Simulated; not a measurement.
## The energy per atom of Zr2Ir (I4/mcm)

A reference phase for chemical potentials: Zr2Ir (I4/mcm).

Program: an electronic-structure code. Level of theory: plane-wave PAW DFT, r2SCAN; relaxation of a reference phase for chemical potentials; PAW set soft_1. Results are calculated unless marked as measured.

### 1. Set-up

Symmetry: I4/mcm, No. 140, tetragonal system. Conventional cell: a = 6.502 Å, b = 6.502 Å, c = 5.794 Å, α = 90.00°, β = 90.00°, γ = 90.00°. Nearest to Zr lie 4 Ir at 2.81 Å. Nearest to Ir lie 8 Zr at 2.81 Å and 2 Ir at 2.90 Å. Farther neighbours are not listed.

### 2. Reference phase

Cell and atoms are relaxed together, until forces and stress fall under their thresholds.

r2scan/input.yaml

```yaml
crystal:
  lattice:
    - [-3.2508876, 3.2508876, 2.8968375]
    - [3.2508876, -3.2508876, 2.8968375]
    - [3.2508876, 3.2508876, -2.8968375]
  atoms:
    - { symbol: Zr, position: [0.67397406, 0.17397406, 0.84794812] }
    - { symbol: Zr, position: [0.32602594, 0.82602594, 0.15205188] }
    - { symbol: Zr, position: [0.82602594, 0.67397406, 0.5] }
    - { symbol: Zr, position: [0.17397406, 0.32602594, 0.5] }
    - { symbol: Ir, position: [0.75, 0.75, 0.0] }
    - { symbol: Ir, position: [0.25, 0.25, 0.0] }
basis:
  ecutwfc: 500
  xc_grid: 2
hamiltonian:
  xc: r2scan
  pseudopotentials: { kind: paw, paw: { folder: soft_1 } }
kpoints:
  mp_grid: { grid: [9, 9, 9] }
scf:
  occupations: { method: fermi_dirac, width: 0.05 }
  max_iter: 150
output:
  forces: true
  stress: true
relax:
  f_tol: 0.01
  max_steps: 60
  cell: {}
checkpoint:
  write: "../r2scan.run"
  compress: false
  write_wavefunctions: false
  write_every: 100000
```

Run with:

```sh
$ dft run input.yaml --threads 4 --pin off --max-ram 6594MiB --backend cpu --events-out ev --progress --plain --runs-dir out
```

Numbers of over 12 decimals in the logs are rounded to 6 here.

Log:

```text
[... repeated set-up lines and file paths are left out, and long positions are rounded to six places ...]
Engine: dft, aarch64-unknown-linux-gnu
Pseudopotentials: kind: paw
Pseudopotential: Zr, paw, valence charge 12, recommended cutoff 500 eV (meta_gga), soft_1/Zr.paw
Pseudopotential: Ir, paw, valence charge 17, recommended cutoff 500 eV (meta_gga), soft_1/Ir.paw
Functional definition: r2SCAN
  parameter k0 = 0.174
  parameter k1 = 0.065
  parameter a1 = 4.9479
  exchange = r2scan_x(k0 = k0, k1 = k1, a1 = a1)
  correlation = r2scan_c
Crystal: 6 atoms, lattice volume = 122.458 Å³
Basis set: ecut = 500 eV, 3095 PW (Γ), exchange–correlation on 80×80×80 points (8 copies of the dense FFT grid, shifted against one another)
Bands: 50, of which v1, the nominal top of the filled ones, is band 41 counted from 1 (40 counted from 0)
Symmetry: 16 space group operations
Space group: I4/mcm (ITA 140), of the structure as read, at distance tolerance 5.0e-5 Å
k-points: 75 of 729
Non-local potential: Zr, projectors of the file, l = 0: 3, l = 1: 2, l = 2: 2, l = 3: 1
Non-local potential: Ir, projectors of the file, l = 0: 3, l = 1: 2, l = 2: 2, l = 3: 1
PAW form: soft (Blöchl's): semilocal exchange-correlation on the pseudo side does not see the compensation charge
PAW frozen core: Zr, regenerated for the run's functional (the file was generated under x = pbe(κ = 0.804, μ = 0.219515), c = pbe(β = 0.066725))
PAW frozen core: Ir, regenerated for the run's functional (the file was generated under x = pbe(κ = 0.804, μ = 0.219515), c = pbe(β = 0.066725))
PAW one-centre angular grid: Zr, 590 points (default); XC on 160 Gauss nodes
PAW one-centre angular grid: Ir, 590 points (default); XC on 160 Gauss nodes
Initial density: superposition of atomic densities (chi_scale 0.1, normalization cell, long waves kept (reshape's long-wave potential 0.00 eV rms))
Initial wavefunctions: pseudopotential atomic-orbital guess
Functional: x = r2scan, c = r2scan; τ floored in thin density (d = 2e-4 eV/Å³)
SCF iter   1: F=—  HF=-40688.088333 eV  |F-HF|=—  |Δ(HF+E_count)|=         —  Δρ=1.15e-1  dr2=3.26e1  dr2_τ=1.34e0  ethr=3.10e-3  ⟨swp⟩=5.1  Hψ=12271  notcnv=0  defer=7
preconditioner: auto → Kerker (q_TF=auto, 2.552 Å⁻¹)  [metal: Δε(μ)=0.005 eV  Ē_g=4.217 eV  σ=0.050 eV  W_gap=0.03  n_scr=34 (ndim 8)  ℏωp=19.6 eV  f_vac=0.000  D(μ)=7.54/eV (n_scr^D=70)]
SCF iter   2: F=—  HF=-40684.677232 eV  |F-HF|=—  |Δ(HF+E_count)|=    3.41e0  Δρ=3.24e-2  dr2=2.37e0  dr2_τ=2.04e0  ethr=3.10e-3  ⟨swp⟩=3.6  Hψ=8771  notcnv=0  defer=78
SCF iter   3: F=—  HF=-40684.709197 eV  |F-HF|=—  |Δ(HF+E_count)|=   3.20e-2  Δρ=1.49e-2  dr2=2.63e-1  dr2_τ=9.17e-3  ethr=2.89e-3  ⟨swp⟩=2.3  Hψ=4897  notcnv=0  defer=50
SCF iter   4: F=—  HF=-40684.777523 eV  |F-HF|=—  |Δ(HF+E_count)|=   6.83e-2  Δρ=7.76e-3  dr2=1.53e-1  dr2_τ=1.22e-2  ethr=3.20e-4  ⟨swp⟩=3.0  Hψ=6997  notcnv=0  defer=50
SCF iter   5: F=—  HF=-40684.761974 eV  |F-HF|=—  |Δ(HF+E_count)|=   1.55e-2  Δρ=1.69e-3  dr2=7.17e-3  dr2_τ=1.12e-4  ethr=1.86e-4  ⟨swp⟩=2.1  Hψ=4985  notcnv=0  defer=57
SCF iter   6: F=—  HF=-40684.761490 eV  |F-HF|=—  |Δ(HF+E_count)|=   4.84e-4  Δρ=3.11e-4  dr2=2.96e-4  dr2_τ=1.07e-5  ethr=8.74e-6  ⟨swp⟩=1.7  Hψ=4519  notcnv=0  defer=56
SCF iter   7: F=—  HF=-40684.761483 eV  |F-HF|=—  |Δ(HF+E_count)|=   7.29e-6  Δρ=7.06e-5  dr2=1.42e-5  dr2_τ=1.04e-6  ethr=3.61e-7  ⟨swp⟩=2.1  Hψ=6369  notcnv=0  defer=56
SCF iter   8: F=—  HF=-40684.761481 eV  |F-HF|=—  |Δ(HF+E_count)|=   1.43e-6  Δρ=2.80e-5  dr2=2.24e-6  dr2_τ=1.51e-7  ethr=1.73e-8  ⟨swp⟩=2.0  Hψ=5629  notcnv=0  defer=56
SCF iter   9: F=-40684.761481 eV  HF=-40684.761481 eV  |F-HF|=5.44e-8  |Δ(HF+E_count)|=   2.28e-7  Δρ=5.30e-6  dr2=6.98e-8  dr2_τ=3.19e-9  ethr=1.22e-10  ⟨swp⟩=3.6  Hψ=14787  notcnv=0
SCF 1 converged in 9 iterations: F = -40684.761481 eV  dr2 = 6.98e-8
  greatest PAW one-centre occupation: 1.005 electrons in one spin orbital (limit 2), on the Zr atom at site 1 (counted from 0), in its partial waves of l = 0
relax step   1: F+E_penalty+E_count = -40684.76148080 eV  Δ(F+E_penalty+E_count) = +0.000e0 eV  max|allowed force component| = 5.161e-3 eV/Å  Δτ_max = 0.0000 Å  P = -0.231 GPa  Ω = 122.458 Å³  (9 SCF iters, dr2 threshold 1.00e-7 eV, accepted)
[... the SCF cycles and remarks between the steps are left out from here to the last step ...]
relax step   2: F+E_penalty+E_count = -40684.76068832 eV  Δ(F+E_penalty+E_count) = +7.925e-4 eV  max|allowed force component| = 1.009e-3 eV/Å  Δτ_max = 0.0096 Å  P = +0.633 GPa  Ω = 121.572 Å³  energy of the carried Pulay correction = +4.464e-4 eV  (6 SCF iters, dr2 threshold 6.00e-7 eV, rejected (line search))
relax step   3: F+E_penalty+E_count = -40684.76224765 eV  Δ(F+E_penalty+E_count) = -7.669e-4 eV  max|allowed force component| = 1.476e-4 eV/Å  Δτ_max = 0.0040 Å  P = +0.006 GPa  Ω = 122.181 Å³  energy of the carried Pulay correction = +1.381e-4 eV  (8 SCF iters, accepted)
Initial wavefunctions: pseudopotential atomic-orbital guess (no wavefunctions were taken with the density)
iter 1 solved again at ethr=2.33e-7 eV; its pass at ethr=3.10e-3 eV (dr2=1.91e-4 eV) is discarded
SCF iter   1: F=—  HF=-40684.762123 eV  |F-HF|=—  |Δ(HF+E_count)|=         —  Δρ=8.04e-6  dr2=8.57e-9  dr2_τ=9.71e-8  ethr=2.33e-7  ⟨swp⟩=3.0  Hψ=22983  notcnv=0
eigensolver tolerance schedule: the retry pair's looser diagonalisation over-reported the residual by 22328.66 of it (diagonalisation noise at an unbounded share of the residual, at the tolerance the schedule requests for it); [...]
SCF iter   2: F=—  HF=-40684.762121 eV  |F-HF|=—  |Δ(HF+E_count)|=   1.78e-6  Δρ=5.12e-6  dr2=3.71e-9  dr2_τ=4.12e-9  ethr=1.05e-11  ⟨swp⟩=3.2  Hψ=9577  notcnv=0
SCF iter   3: F=—  HF=-40684.762121 eV  |F-HF|=—  |Δ(HF+E_count)|=   6.12e-9  Δρ=9.90e-7  dr2=2.19e-10  dr2_τ=4.50e-10  ethr=4.52e-12  ⟨swp⟩=2.1  Hψ=6590  notcnv=0
SCF iter   4: F=—  HF=-40684.762121 eV  |F-HF|=—  |Δ(HF+E_count)|=  3.27e-10  Δρ=2.91e-7  dr2=6.48e-11  dr2_τ=2.20e-11  ethr=1.00e-12  ⟨swp⟩=4.0  Hψ=13226  notcnv=0
SCF iter   5: F=-40684.762121 eV  HF=-40684.762121 eV  |F-HF|=7.28e-12  |Δ(HF+E_count)|=  2.91e-11  Δρ=1.64e-7  dr2=1.03e-11  dr2_τ=2.77e-12  ethr=1.00e-12  ⟨swp⟩=4.0  Hψ=12782  notcnv=0
SCF 4 converged in 5 iterations: F = -40684.762121 eV  dr2 = 1.03e-11
relax step   4: F+E_penalty+E_count = -40684.76212147 eV  Δ(F+E_penalty+E_count) = +1.262e-4 eV  max|allowed force component| = 1.434e-4 eV/Å  Δτ_max = 0.0000 Å  P = +0.006 GPa  Ω = 122.181 Å³  stress off target by 7.81e-3 GPa  SCF on the basis re-selected at this cell (its energy is not comparable with the rows above)  (5 SCF iters)
basis re-selected at this cell: Δ(F+E_penalty+E_count) = +1.262e-4 eV, ΔP = -0.000 GPa vs the last step (what re-selecting the basis moved, of the pressure what is left beyond the Pulay correction that the steps carried, after the strain that the cell walked [...]
SCF converged after 5 iterations
Free energy (F): -40684.762121 eV
Harris-Foulkes:  -40684.762121 eV  (|F-HF|=7.28e-12)
Internal energy: -40684.714515 eV  (E = F + TS)
E sigma→0 (E₀):  -40684.738318 eV
Entropy (-TS):   -0.047606 eV (-7.934 meV/atom)
Fermi energy:    16.416394 eV
--- Per-component energies (eV) ---
  E_band       = -811.189302
  E_kinetic    = 2340.820017
  E_local      = -6017.977588  (includes V_loc(G=0)·N_el)
  E_nonlocal   = 680.574516
  E_hartree    = 2222.610460
  E_xc         = -1028.690674
  E_vxc        = -1371.615776  (∫ρ·V_xc dr)
  E_paw        = -30509.274248  (= ΣΔE_a)
  E_vpaw       = -971.852893  (= ΣTr[D̂ρ^β])
  E_aug_tail   = 0.000465  (compensation charges beyond the density's cutoff)
  E_vtau       = 83.640915  (kinetic-family band-sum trace: ∫τ·v_τ [+ j·A + Jᵃ·Aᵃ] dr)
  E_ewald      = -8371.484415
  E_core_change = -1.293049  (= ΣΔE_core)
  E_smearing   = -0.047606  (= −TS)
  E_closure    = 0.000000  (closes the sum)
  Σ components = -40684.762121   (vs F -40684.762121, Δ=0.00e0)
--- Forces (eV/Å), atoms counted from 1 ---
  atom   1  Zr    -0.00014339    -0.00014339     0.00000000
  atom   2  Zr     0.00014339     0.00014339    -0.00000000
  atom   3  Zr    -0.00014339     0.00014339     0.00000000
  atom   4  Zr     0.00014339    -0.00014339     0.00000000
  atom   5  Ir     0.00000000     0.00000000     0.00000000
  atom   6  Ir    -0.00000000     0.00000000     0.00000000
  max |Σ_I F_I| component: 3.47e-18 eV/Å
--- Stress (GPa, compression-positive) ---
        0.004406       0.000000      -0.000000
        0.000000       0.004406       0.000000
       -0.000000       0.000000       0.007807
  P = ⅓ Tr σ = 0.0055 GPa (0.055 kbar)
--- Relaxed structure (3 steps of the walk, 2 accepted, 1 SCFs on fresh bases) ---
  F+E_penalty+E_count = -40684.76212147 eV   max|allowed force component| = 1.434e-4 eV/Å   (the final SCF, on the basis selected at the relaxed cell)
  cell:  # Å, volume = 122.1809 Å³
    - [-3.252085, 3.252085, 2.888148]
    - [3.252085, -3.252085, 2.888148]
    - [3.252085, 3.252085, -2.888148]
  atoms:
    - { symbol: Zr, position: [0.673544, 0.173544, 0.847088] }
    - { symbol: Zr, position: [0.326456, 0.826456, 0.152912] }
    - { symbol: Zr, position: [0.826456, 0.673544, 0.5] }
    - { symbol: Zr, position: [0.173544, 0.326456, 0.5] }
    - { symbol: Ir, position: [0.750000, 0.750000, 0] }
    - { symbol: Ir, position: [0.25, 0.25, 0] }
```

Run time: 39 s. Hardware: 4 threads of Arm Neoverse V2, shared host; peak memory 0.81 GiB.

Step by step:

```
step  energy less that of the first step (eV)  largest force component (eV/Å)  pressure (GPa)  volume (Å³)
   1                                   0.0000                          0.0052           -0.23       122.46
   2                                   0.0008                          0.0010            0.63       121.57
   3                                  -0.0008                          0.0001            0.01       122.18
  4*                                  -0.0006                          0.0001            0.01       122.18
```

Relaxation steps marked * repeat the geometry before them on a plane-wave basis chosen anew for their cell, so energy and pressure can jump there. Relaxation step 2 was tried and not accepted.

Forces are held to the 16 operations that the run works with; a distortion that breaks them can't arise in this run.

| conventional cell, symmetrised | before | after | change |
| --- | --- | --- | --- |
| a (Å) | 6.502 | 6.504 | +0.0 % |
| b (Å) | 6.502 | 6.504 | +0.0 % |
| c (Å) | 5.794 | 5.776 | -0.3 % |
| volume (Å³/atom) | 20.41 | 20.36 | -0.2 % |

Final coordinates:

```xyz
6
Lattice="-3.2521 3.2521 2.8881 3.2521 -3.2521 2.8881 3.2521 3.2521 -2.8881" Properties=species:S:1:pos:R:3 pbc="T T T"
Zr    1.1288    4.3808    0.0000
Zr    2.1233   -1.1288    2.8881
Zr    1.1288    2.1233    2.8881
Zr    2.1233    1.1288    0.0000
Ir    0.0000    0.0000    4.3322
Ir    0.0000    0.0000    1.4441
```

Numbers from this step:

* energy per atom on the program's zero: -6780.7897 eV

### 3. Outcome

- formation energy from Zr (hcp) and Ir (fcc): -0.741 eV/atom
- volume per atom, start and end: 20.41 and 20.36 Å³
- cell vectors at the end, lengths: 5.431, 5.431, 5.431 Å

What this shows: The cell shrank by 0.2 % in volume. The energy per atom is on the program's own zero and has a meaning only in differences between runs alike.

[Logs are printed without paths, hosts, clocks, repeated set-up lines and the standing remarks that a program may print on its own settings, such as how far it seeks lower states.]

[Elemental Th, Pa, Ac and Ra were run at their measured lattice, without relaxation.]

[Hosts, paths, dates, database ids (printed as entryN), source tags and the programs' standing remarks are cut or masked in the printed files.]
